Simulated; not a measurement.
In doubt: masses and optical values from hybrid runs of this build are listed as unsure (in some of the runs), which bears on the screening that GW takes from such a start.

MgSiN2 (Pna2_1), computed twice by G0W0.

Symmetry: Pna2_1, No. 33, orthorhombic system. Conventional cell: a = 5.271 Å, b = 6.469 Å, c = 4.984 Å, α = 90.00°, β = 90.00°, γ = 90.00°. Nearest to Mg lie 4 N at 2.06 to 2.13 Å. Nearest to Si lie 4 N at 1.73 to 1.77 Å. Nearest to N lie 2 Si at 1.73 to 1.74 Å and 2 Mg at 2.06 to 2.07 Å. Nearest to N lie 2 Si at 1.76 to 1.77 Å and 2 Mg at 2.10 to 2.13 Å. Farther neighbours and most contacts between anions are not listed.

```cif
data_structure
_symmetry_space_group_name_H-M 'P 1'
_symmetry_Int_Tables_number 1
_cell_length_a 5.2708
_cell_length_b 6.4692
_cell_length_c 4.9840
_cell_angle_alpha 90.000
_cell_angle_beta 90.000
_cell_angle_gamma 90.000
_cell_volume 169.94
loop_
_atom_site_label
_atom_site_type_symbol
_atom_site_fract_x
_atom_site_fract_y
_atom_site_fract_z
_atom_site_occupancy
Mg1 Mg 0.08448 0.62255 0.98660 1
Mg2 Mg 0.91552 0.37745 0.48660 1
Mg3 Mg 0.41552 0.12255 0.48660 1
Mg4 Mg 0.58448 0.87745 0.98660 1
Si5 Si 0.06930 0.12490 0.00000 1
Si6 Si 0.93070 0.87510 0.50000 1
Si7 Si 0.43070 0.62490 0.50000 1
Si8 Si 0.56930 0.37510 0.00000 1
N9 N 0.04855 0.09562 0.34720 1
N10 N 0.95145 0.90438 0.84720 1
N11 N 0.45145 0.59562 0.84720 1
N12 N 0.54855 0.40438 0.34720 1
N13 N 0.10859 0.65527 0.41020 1
N14 N 0.89141 0.34473 0.91020 1
N15 N 0.39141 0.15527 0.91020 1
N16 N 0.60859 0.84473 0.41020 1
```

The cell and positions come from the Crystallography Open Database and are kept as given unless a step says otherwise.

The first (start LDA, 4×2×4 mesh, 931 empty bands, screening to 180 eV, PAW set soft_1 files; 1 × NVIDIA H100 80GB HBM3 (shared by 6 runs) with 3 threads of AMD EPYC 7R13 (Zen 3), shared host) gave, on its mesh: starting gap 4.13 eV, G0W0 gap 5.77 eV, RPA ε∞ (mean) 4.22, 78 s.

**Question.** The second changes start from LDA to PBE0. What does it give?

It gave: starting gap 6.25 eV, G0W0 gap 6.64 eV, RPA ε∞ (mean) 3.33, 5.4 min. The G0W0 gap moves by +0.86 eV, +2.12 eV from the start and −1.26 eV from the correction. Σc changes by −0.36 eV at the valence top and +0.30 eV at the conduction bottom, and Σx − Vxc between them by −1.92 eV.

Limits: not at the basis limit; coarse k mesh.

[Paths, hosts, dates, memory and timing lines, banners, echoed tables and standing remarks are left out of the program output.]

[Logs are printed without paths, hosts, clocks, repeated set-up lines and the standing remarks that a program may print on its own settings, such as how far it seeks lower states.]

[Runs of the session that timed out or met a known fault of the program may be left out.]

[Cells called generated may have been cut or substituted from an entry of the Crystallography Open Database or the Materials Project.]

[Hosts, paths, dates, database ids (printed as entryN), source tags and the programs' standing remarks are cut or masked in the printed files.]
